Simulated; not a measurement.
# Sb_Li (site 1) in Li5SbO5 (C2/m), charge +3, part 2 of 3

How does the lattice of Li5SbO5 (C2/m) respond to Sb_Li (site 1) at charge +3, and which states lie at the filling edge? The model is a cell of 88 host atoms with 1 Li taken out and 1 Sb put in.

Plane-wave PAW DFT, PBEsol; relaxation and single points of a defect supercell at fixed charge in a uniform background.

So far. Step 2 (Relaxing the atoms, PBEsol): After 80 cycles the residual stands at 0.0061, against 0.77 at cycle 41 and a least value of 0.0028. The cap of 80 cycles in the input ended the loop.

### Step 3. Relaxing the atoms

Level of this step: plane-wave PAW DFT, PBEsol; relaxation of all atoms of a defect supercell at fixed charge in a uniform background.

Each atom starts 0.05 Å or so off its site in a random direction: a symmetric start keeps its symmetry, and would miss off-centre moves and Jahn–Teller distortions. Forces are taken at one point at (¼, ¼, ¼). The cell holds 3 electrons fewer than the neutral one, with a uniform background that keeps it neutral on the whole. The electron count is odd, so at least one spin is unpaired; this run locks the moment at 1 μB.

The mend: a small smearing, so that levels that cross can share an electron.

Contents of qp3_M1.relax_smeared/input.yaml:

```yaml
crystal:
  lattice:
    - [9.67252098, -4.02857631, -0.00426999]
    - [9.67252098, 4.02857631, -0.00426999]
    - [-3.76185093, 0.0, 10.97365032]
  atoms:
    - { symbol: Li, position: [0.14416166, 0.14416166, 0.32854629] }
    - { symbol: Li, position: [0.0, 0.0, 0.25] }
    - { symbol: Li, position: [0.34427385, 0.34427385, 0.43001391] }
    - { symbol: Li, position: [0.15572615, 0.15572615, 0.06998609] }
    - { symbol: Li, position: [0.35583834, 0.35583834, 0.17145371] }
    - { symbol: Sb, position: [0.0, 0.0, 0.0] }
    - { symbol: O, position: [0.07251339, 0.07251339, 0.41288109] }
    - { symbol: O, position: [0.25, 0.25, 0.0] }
    - { symbol: O, position: [0.42104472, 0.42104472, 0.34073076] }
    - { symbol: O, position: [0.07895528, 0.07895528, 0.15926924] }
    - { symbol: O, position: [0.42748661, 0.42748661, 0.08711891] }
    - { symbol: Li, position: [0.14416166, 0.14416166, 0.82854629] }
    - { symbol: Li, position: [0.0, 0.0, 0.75] }
    - { symbol: Li, position: [0.34427385, 0.34427385, 0.93001391] }
    - { symbol: Li, position: [0.15572615, 0.15572615, 0.56998609] }
    - { symbol: Li, position: [0.35583834, 0.35583834, 0.67145371] }
    - { symbol: Sb, position: [0.0, 0.0, 0.5] }
    - { symbol: O, position: [0.07251339, 0.07251339, 0.91288109] }
    - { symbol: O, position: [0.25, 0.25, 0.5] }
    - { symbol: O, position: [0.42104472, 0.42104472, 0.84073076] }
    - { symbol: O, position: [0.07895528, 0.07895528, 0.65926924] }
    - { symbol: O, position: [0.42748661, 0.42748661, 0.58711891] }
    - { symbol: Li, position: [0.14416166, 0.64416166, 0.32854629] }
    - { symbol: Li, position: [0.0, 0.5, 0.25] }
    - { symbol: Li, position: [0.34427385, 0.84427385, 0.43001391] }
    - { symbol: Li, position: [0.15572615, 0.65572615, 0.06998609] }
    - { symbol: Li, position: [0.35583834, 0.85583834, 0.17145371] }
    - { symbol: Sb, position: [0.0, 0.5, 0.0] }
    - { symbol: O, position: [0.07251339, 0.57251339, 0.41288109] }
    - { symbol: O, position: [0.25, 0.75, 0.0] }
    - { symbol: O, position: [0.42104472, 0.92104472, 0.34073076] }
    - { symbol: O, position: [0.07895528, 0.57895528, 0.15926924] }
    - { symbol: O, position: [0.42748661, 0.92748661, 0.08711891] }
    - { symbol: Li, position: [0.14416166, 0.64416166, 0.82854629] }
    - { symbol: Li, position: [0.0, 0.5, 0.75] }
    - { symbol: Li, position: [0.34427385, 0.84427385, 0.93001391] }
    - { symbol: Li, position: [0.15572615, 0.65572615, 0.56998609] }
    - { symbol: Li, position: [0.35583834, 0.85583834, 0.67145371] }
    - { symbol: Sb, position: [0.0, 0.5, 0.5] }
    - { symbol: O, position: [0.07251339, 0.57251339, 0.91288109] }
    - { symbol: O, position: [0.25, 0.75, 0.5] }
    - { symbol: O, position: [0.42104472, 0.92104472, 0.84073076] }
    - { symbol: O, position: [0.07895528, 0.57895528, 0.65926924] }
    - { symbol: O, position: [0.42748661, 0.92748661, 0.58711891] }
    - { symbol: Li, position: [0.64416166, 0.14416166, 0.32854629] }
    - { symbol: Li, position: [0.5, 0.0, 0.25] }
    - { symbol: Li, position: [0.84427385, 0.34427385, 0.43001391] }
    - { symbol: Li, position: [0.65572615, 0.15572615, 0.06998609] }
    - { symbol: Li, position: [0.85583834, 0.35583834, 0.17145371] }
    - { symbol: Sb, position: [0.5, 0.0, 0.0] }
    - { symbol: O, position: [0.57251339, 0.07251339, 0.41288109] }
    - { symbol: O, position: [0.75, 0.25, 0.0] }
    - { symbol: O, position: [0.92104472, 0.42104472, 0.34073076] }
    - { symbol: O, position: [0.57895528, 0.07895528, 0.15926924] }
    - { symbol: O, position: [0.92748661, 0.42748661, 0.08711891] }
    - { symbol: Li, position: [0.64416166, 0.14416166, 0.82854629] }
    - { symbol: Li, position: [0.5, 0.0, 0.75] }
    - { symbol: Li, position: [0.84427385, 0.34427385, 0.93001391] }
    - { symbol: Li, position: [0.65572615, 0.15572615, 0.56998609] }
    - { symbol: Li, position: [0.85583834, 0.35583834, 0.67145371] }
    - { symbol: Sb, position: [0.5, 0.0, 0.5] }
    - { symbol: O, position: [0.57251339, 0.07251339, 0.91288109] }
    - { symbol: O, position: [0.75, 0.25, 0.5] }
    - { symbol: O, position: [0.92104472, 0.42104472, 0.84073076] }
    - { symbol: O, position: [0.57895528, 0.07895528, 0.65926924] }
    - { symbol: O, position: [0.92748661, 0.42748661, 0.58711891] }
    - { symbol: Li, position: [0.64416166, 0.64416166, 0.32854629] }
    - { symbol: Li, position: [0.5, 0.5, 0.25] }
    - { symbol: Li, position: [0.84427385, 0.84427385, 0.43001391] }
    - { symbol: Li, position: [0.65572615, 0.65572615, 0.06998609] }
    - { symbol: Li, position: [0.85583834, 0.85583834, 0.17145371] }
    - { symbol: Sb, position: [0.5, 0.5, 0.0] }
    - { symbol: O, position: [0.57251339, 0.57251339, 0.41288109] }
    - { symbol: O, position: [0.75, 0.75, 0.0] }
    - { symbol: O, position: [0.92104472, 0.92104472, 0.34073076] }
    - { symbol: O, position: [0.57895528, 0.57895528, 0.15926924] }
    - { symbol: O, position: [0.92748661, 0.92748661, 0.08711891] }
    - { symbol: Li, position: [0.64416166, 0.64416166, 0.82854629] }
    - { symbol: Li, position: [0.5, 0.5, 0.75] }
    - { symbol: Li, position: [0.84427385, 0.84427385, 0.93001391] }
    - { symbol: Sb, position: [0.65572615, 0.65572615, 0.56998609] }
    - { symbol: Li, position: [0.85583834, 0.85583834, 0.67145371] }
    - { symbol: Sb, position: [0.5, 0.5, 0.5] }
    - { symbol: O, position: [0.57251339, 0.57251339, 0.91288109] }
    - { symbol: O, position: [0.75, 0.75, 0.5] }
    - { symbol: O, position: [0.92104472, 0.92104472, 0.84073076] }
    - { symbol: O, position: [0.57895528, 0.57895528, 0.65926924] }
    - { symbol: O, position: [0.92748661, 0.92748661, 0.58711891] }
  host:
    repeats: [2, 2, 2]
    atoms:
      - { symbol: Li, position: [0.28832333, 0.28832333, 0.65709259] }
      - { symbol: Li, position: [0.0, 0.0, 0.5] }
      # ... 9 more atoms of the perfect host
total_charge: 3
basis:
  ecutwfc: 420
  xc_grid: 2
hamiltonian:
  xc: pbesol
kpoints:
  mp_grid: { grid: [1, 1, 1], shift: [0.25, 0.25, 0.25] }
magnetization:
  spin_polarized: true
  initial_magnetization: 1
  spin_locking: { lock_magnetization: hard }
scf:
  occupations: { method: fermi_dirac, width: 0.01 }
  max_iter: 80
output:
  forces: true
  charged_corrections:
    epsilon: [3.28, 3.42, 3.24]
    static_epsilon: [[14.06, 0.0, 0.71], [0.0, 11.71, 0.0], [0.71, 0.0, 10.3]]
    defect_position: [0.655726, 0.655726, 0.569986]
relax:
  f_tol: 0.02
  max_steps: 80
  random_displacement: { amplitude: 0.05, seed: 3039 }
checkpoint:
  write: "../qp3_M1.relax_smeared.run"
  compress: false
  write_wavefunctions: true
  write_every: 100000
```

On the command line:

```sh
$ dft run input.yaml --threads 4 --pin off --max-ram 7536MiB --backend cpu --events-out ev --progress --plain --runs-dir out
```

Numbers of over 12 decimals in the logs are rounded to 6 here.

The program printed:

```text
[...]
Crystal: 88 atoms, lattice volume = 855.080 Å³
Basis set: ecut = 420 eV, 16739 PW (Γ), exchange–correlation on 144×144×160 points (8 copies of the dense FFT grid, shifted against one another)
Bands: 333, of which v1, the nominal top of the filled ones, is band 245 counted from 1 (244 counted from 0)
Symmetry: 1 space group operations
k-points: 1
[...]
Starting moments: Σ|m| = 1 μB on 88 of 88 sites
[...]
SCF iter   1: F=—  HF=-88123.945171 eV  |F-HF|=—  |Δ(HF+E_count)|=         —  Δρ=4.42e-2 (↑4.23e-2 ↓4.42e-2)  dr2=6.84e1  dr2_m=1.63e-1  M=1.000 μB ∫|m|=1.043 μB  β_m=0.30  ethr=3.10e-3  ⟨swp⟩=5.0  Hψ=2612  notcnv=0  defer=113
[...]
SCF iter  22: F=-88102.637053 eV  HF=-88102.637053 eV  |F-HF|=1.26e-7  |Δ(HF+E_count)|=   1.73e-7  Δρ=3.57e-6 (↑1.25e-6 ↓3.57e-6)  dr2=2.03e-7  dr2_m=2.27e-8  M=1.000 μB ∫|m|=1.102 μB  ethr=2.65e-10  ⟨swp⟩=2.0  Hψ=1150  notcnv=0
SCF 1 converged in 22 iterations: F = -88102.637053 eV  dr2 = 2.03e-7
[...]
relax step   1: F+E_penalty+E_count = -88102.63705286 eV  Δ(F+E_penalty+E_count) = +0.000e0 eV  max|allowed force component| = 6.668e0 eV/Å  Δτ_max = 0.0000 Å  (22 SCF iters, dr2 threshold 1.00e-5 eV, accepted)
[... the SCF cycles and remarks between the steps are left out from here to the last step ...]
relax step   2: F+E_penalty+E_count = -88105.93509318 eV  Δ(F+E_penalty+E_count) = -3.298e0 eV  max|allowed force component| = 1.284e0 eV/Å  Δτ_max = 0.1948 Å  (12 SCF iters, dr2 threshold 1.00e-4 eV, accepted)
relax step   3: F+E_penalty+E_count = -88106.96279759 eV  Δ(F+E_penalty+E_count) = -1.028e0 eV  max|allowed force component| = 6.753e-1 eV/Å  Δτ_max = 0.2000 Å  (8 SCF iters, dr2 threshold 1.00e-4 eV, accepted)
relax step   4: F+E_penalty+E_count = -88107.22619297 eV  Δ(F+E_penalty+E_count) = -2.634e-1 eV  max|allowed force component| = 3.333e-1 eV/Å  Δτ_max = 0.0563 Å  (6 SCF iters, dr2 threshold 2.85e-5 eV, accepted)
relax step   5: F+E_penalty+E_count = -88107.27766730 eV  Δ(F+E_penalty+E_count) = -5.147e-2 eV  max|allowed force component| = 3.582e-1 eV/Å  Δτ_max = 0.2000 Å  (7 SCF iters, dr2 threshold 2.71e-5 eV, accepted)
relax step   6: F+E_penalty+E_count = -88107.30454367 eV  Δ(F+E_penalty+E_count) = -2.688e-2 eV  max|allowed force component| = 8.933e-2 eV/Å  Δτ_max = 0.0377 Å  (5 SCF iters, dr2 threshold 3.13e-5 eV, accepted)
relax step   7: F+E_penalty+E_count = -88107.30312287 eV  Δ(F+E_penalty+E_count) = +1.421e-3 eV  max|allowed force component| = 1.665e-1 eV/Å  Δτ_max = 0.1210 Å  (9 SCF iters, dr2 threshold 4.99e-7 eV, rejected (line search))
relax step   8: F+E_penalty+E_count = -88107.30993886 eV  Δ(F+E_penalty+E_count) = -5.395e-3 eV  max|allowed force component| = 3.805e-2 eV/Å  Δτ_max = 0.0590 Å  (9 SCF iters, accepted)
relax step   9: F+E_penalty+E_count = -88107.31109788 eV  Δ(F+E_penalty+E_count) = -1.159e-3 eV  max|allowed force component| = 4.812e-2 eV/Å  Δτ_max = 0.0292 Å  (8 SCF iters, accepted)
relax step  10: F+E_penalty+E_count = -88107.31343331 eV  Δ(F+E_penalty+E_count) = -2.335e-3 eV  max|allowed force component| = 9.632e-3 eV/Å  Δτ_max = 0.0441 Å  (7 SCF iters, dr2 threshold 4.20e-7 eV, accepted)
relax step  11: F+E_penalty+E_count = -88107.31343340 eV  Δ(F+E_penalty+E_count) = -8.637e-8 eV  max|allowed force component| = 9.603e-3 eV/Å  Δτ_max = 0.0000 Å  (2 SCF iters, accepted)
relax step  12: F+E_penalty+E_count = -88107.31368312 eV  Δ(F+E_penalty+E_count) = -2.497e-4 eV  max|allowed force component| = 2.800e-2 eV/Å  Δτ_max = 0.0593 Å  (9 SCF iters, accepted)
relax step  13: F+E_penalty+E_count = -88107.31234862 eV  Δ(F+E_penalty+E_count) = +1.335e-3 eV  max|allowed force component| = 6.318e-2 eV/Å  Δτ_max = 0.0188 Å  (6 SCF iters, dr2 threshold 7.79e-7 eV, rejected (line search))
SCF iter   1: F=—  HF=-88107.315156 eV  |F-HF|=—  |Δ(HF+E_count)|=         —  Δρ=3.33e-4 (↑3.09e-4 ↓3.33e-4)  dr2=2.07e-3  dr2_m=1.25e-5  M=1.000 μB ∫|m|=1.091 μB  β_m=0.30  ethr=4.17e-6  ⟨swp⟩=5.0  Hψ=1677  notcnv=0  defer=167
[...]
SCF iter   7: F=-88107.314231 eV  HF=-88107.314231 eV  |F-HF|=1.46e-10  |Δ(HF+E_count)|=   1.45e-7  Δρ=1.39e-6 (↑1.34e-6 ↓1.39e-6)  dr2=5.43e-8  dr2_m=1.05e-10  M=1.000 μB ∫|m|=1.091 μB  ethr=2.04e-11  ⟨swp⟩=3.0  Hψ=1634  notcnv=0
SCF 14 converged in 7 iterations: F = -88107.314231 eV  dr2 = 5.43e-8
relax step  14: F+E_penalty+E_count = -88107.31423071 eV  Δ(F+E_penalty+E_count) = -5.476e-4 eV  max|allowed force component| = 8.741e-3 eV/Å  Δτ_max = 0.0094 Å  (7 SCF iters, accepted)
NSCF: frozen V_eff on 1 k-points
the band table was solved once a step of the walk had ended and its energy, with any forces and stress, was formed, with the checks that follow a solve (2709 applications of the Hamiltonian). They found nothing against the state; [...]
SCF converged after 7 iterations
Stability checked in part: among states of this total moment the steps that led to this state did not find it unstable. No probe was made; neither looks for a lower state of another moment (fixed_total_moment; see scf.lower_state_search)
Magnetization: 1.0000 μB (245.0000 up, 244.0000 down)
Absolute magnetization: 1.0947 μB (∫|ρ↑−ρ↓|, with the PAW one-centre terms)
[...]
Per-site moments (μB) at R_I (Å): [(-2.8379254535009095e-5, 0.768849), (8.36732497707184e-5, 0.794549), (0.000269815, 0.836086), [... 85 left out ...]
Free energy (F): -88107.314231 eV
[...]
Internal energy: -88107.314231 eV  (E = F + TS)
E sigma→0 (E₀):  -88107.314231 eV
Fermi energy:    5.988409 (↑ 7.152795, ↓ 5.910662) eV
[...]
--- Forces (eV/Å), atoms counted from 1 ---
  atom   1  Li     0.00019006    -0.00070439     0.00143799
  atom   2  Li    -0.00009099     0.00024312    -0.00015746
  [... 22 atoms left out ...]
  atom  25  Li     0.00100941     0.00057797    -0.00144080
  [... 12 atoms left out ...]
  atom  38  Li     0.00281348     0.00038385     0.00461973
  [... 5 atoms left out ...]
  atom  44  O      0.00004140     0.00053820     0.00013010
  [... 2 atoms left out ...]
  atom  47  Li     0.00157821    -0.00096688     0.00001657
  [... 12 atoms left out ...]
  atom  60  Li     0.00057742    -0.00043412     0.00126215
  [... 5 atoms left out ...]
  atom  66  O      0.00077436     0.00214461     0.00059461
  [... 6 atoms left out ...]
  atom  73  O     -0.00122819    -0.00055495    -0.00421296
  [... 7 atoms left out ...]
  atom  81  Sb     0.00055522    -0.00372403     0.00515631
  [... 3 atoms left out ...]
  atom  85  O     -0.00389646     0.00212021    -0.00145823
  [... 1 atom left out ...]
  atom  87  O     -0.00420254     0.00050459    -0.00308357
  [... 1 atom left out ...]
  max |Σ_I F_I| component: 5.56e-5 eV/Å
--- Charged-cell corrections in eV (Makov–Payne, q = +3.000 e, ε = [[14.060, 0.000, 0.710], [0.000, 11.710, 0.000], [0.710, 0.000, 10.300]]) ---
  F (periodic)     = -88107.314231  (uncorrected; the corrections below are reported, never added to it)
  E_corr1          = +1.567127  (monopole, q²α_M/2ε̄L, of the cell on which ε is isotropic)
  F Makov-Payne    = -88105.747103  (F + E_corr1; no measured alignment; for a localised charge, not one spread in a band: unchecked)
  no potential alignment in this run, which stands beside a crystal: run the host's input off dft write-host-input, and read the two finished runs by dft place-levels (neither reads a slab, a wire or a sheet, whose cell leaves a vacuum)
--- Band table (eV) ---
[...]
--- Relaxed structure (14 steps of the walk, 12 accepted, 0 SCFs on fresh bases) ---
  F+E_penalty+E_count = -88107.31423071 eV   max|allowed force component| = 8.741e-3 eV/Å
  atoms:
    - { symbol: Li, position: [0.140646, 0.139985, 0.320575] }
    - { symbol: Li, position: [0.002292, -0.005576, 0.246138] }
    [... 22 atoms left out ...]
    - { symbol: Li, position: [0.332793, 0.854916, 0.424103] }
    [... 12 atoms left out ...]
    - { symbol: Li, position: [0.323001, 0.871641, 0.682111] }
    [... 5 atoms left out ...]
    - { symbol: O, position: [0.424256, 0.925848, 0.586474] }
    [... 2 atoms left out ...]
    - { symbol: Li, position: [0.853516, 0.328233, 0.421818] }
    [... 12 atoms left out ...]
    - { symbol: Li, position: [0.869032, 0.333948, 0.686482] }
    [... 5 atoms left out ...]
    - { symbol: O, position: [0.924252, 0.425357, 0.585292] }
    [... 6 atoms left out ...]
    - { symbol: O, position: [0.581711, 0.589884, 0.439395] }
    [... 7 atoms left out ...]
    - { symbol: Sb, position: [0.666349, 0.667249, 0.603486] }
    [... 3 atoms left out ...]
    - { symbol: O, position: [0.738532, 0.738714, 0.498277] }
    [... 1 atom left out ...]
    - { symbol: O, position: [0.592549, 0.565573, 0.663520] }
    [... 1 atom left out ...]
```

Elapsed: 8.1 min, on 4 threads of Arm Neoverse V1, shared host; peak memory 3.3 GiB.

Relaxation path:

```csv
step,energy less that of the first step (eV),largest force component (eV/Å)
1,0.0000,6.6678
2,-3.2980,1.2841
3,-4.3257,0.6753
4,-4.5891,0.3333
5,-4.6406,0.3582
6,-4.6675,0.0893
7,-4.6661,0.1665
8,-4.6729,0.0381
9,-4.6740,0.0481
10,-4.6764,0.0096
11,-4.6764,0.0096
12,-4.6766,0.0280
13,-4.6753,0.0632
14,-4.6772,0.0087
```

Relaxation steps 7, 13 were tried and not accepted.

The atoms that moved most (Å, from the sites as typed, ahead of the random displacement, the mean shift of all atoms taken out):

```csv
atom,dx,dy,dz,length
Sb81,0.090,0.004,0.361,0.372
O73,0.159,0.033,0.284,0.327
Li38,-0.203,0.197,0.110,0.304
O19,-0.122,0.001,0.231,0.261
Li60,-0.139,-0.141,0.158,0.253
O41,0.062,-0.030,0.218,0.228
O85,-0.212,0.001,-0.025,0.214
Li78,0.019,-0.002,0.202,0.203
```

The largest force component ends at 0.0087 eV/Å, within the tolerance of 0.02 eV/Å. The energy fell by 4.68 eV, counted from the randomly displaced start.

Neighbours of Sb81 at the end:

```csv
atom,distance (Å)
O73,2.035
O66,2.036
O87,2.036
O44,2.038
O85,2.126
Li60,2.824
Li38,2.882
Li57,2.905
Li35,2.918
Li78,2.963
```

[end of part 2 of 3]

[Logs are printed without paths, hosts, clocks, repeated set-up lines and the standing remarks that a program may print on its own settings, such as how far it seeks lower states.]

[Hosts, paths, dates, database ids (printed as entryN), source tags and the programs' standing remarks are cut or masked in the printed files.]

[A defect's name tells the site on which it was built; relaxed atoms can leave that site.]

[For some hosts the program warned that the k-mesh of the response run may be too coarse for force constants and the static dielectric constant; such warnings are not shown here.]
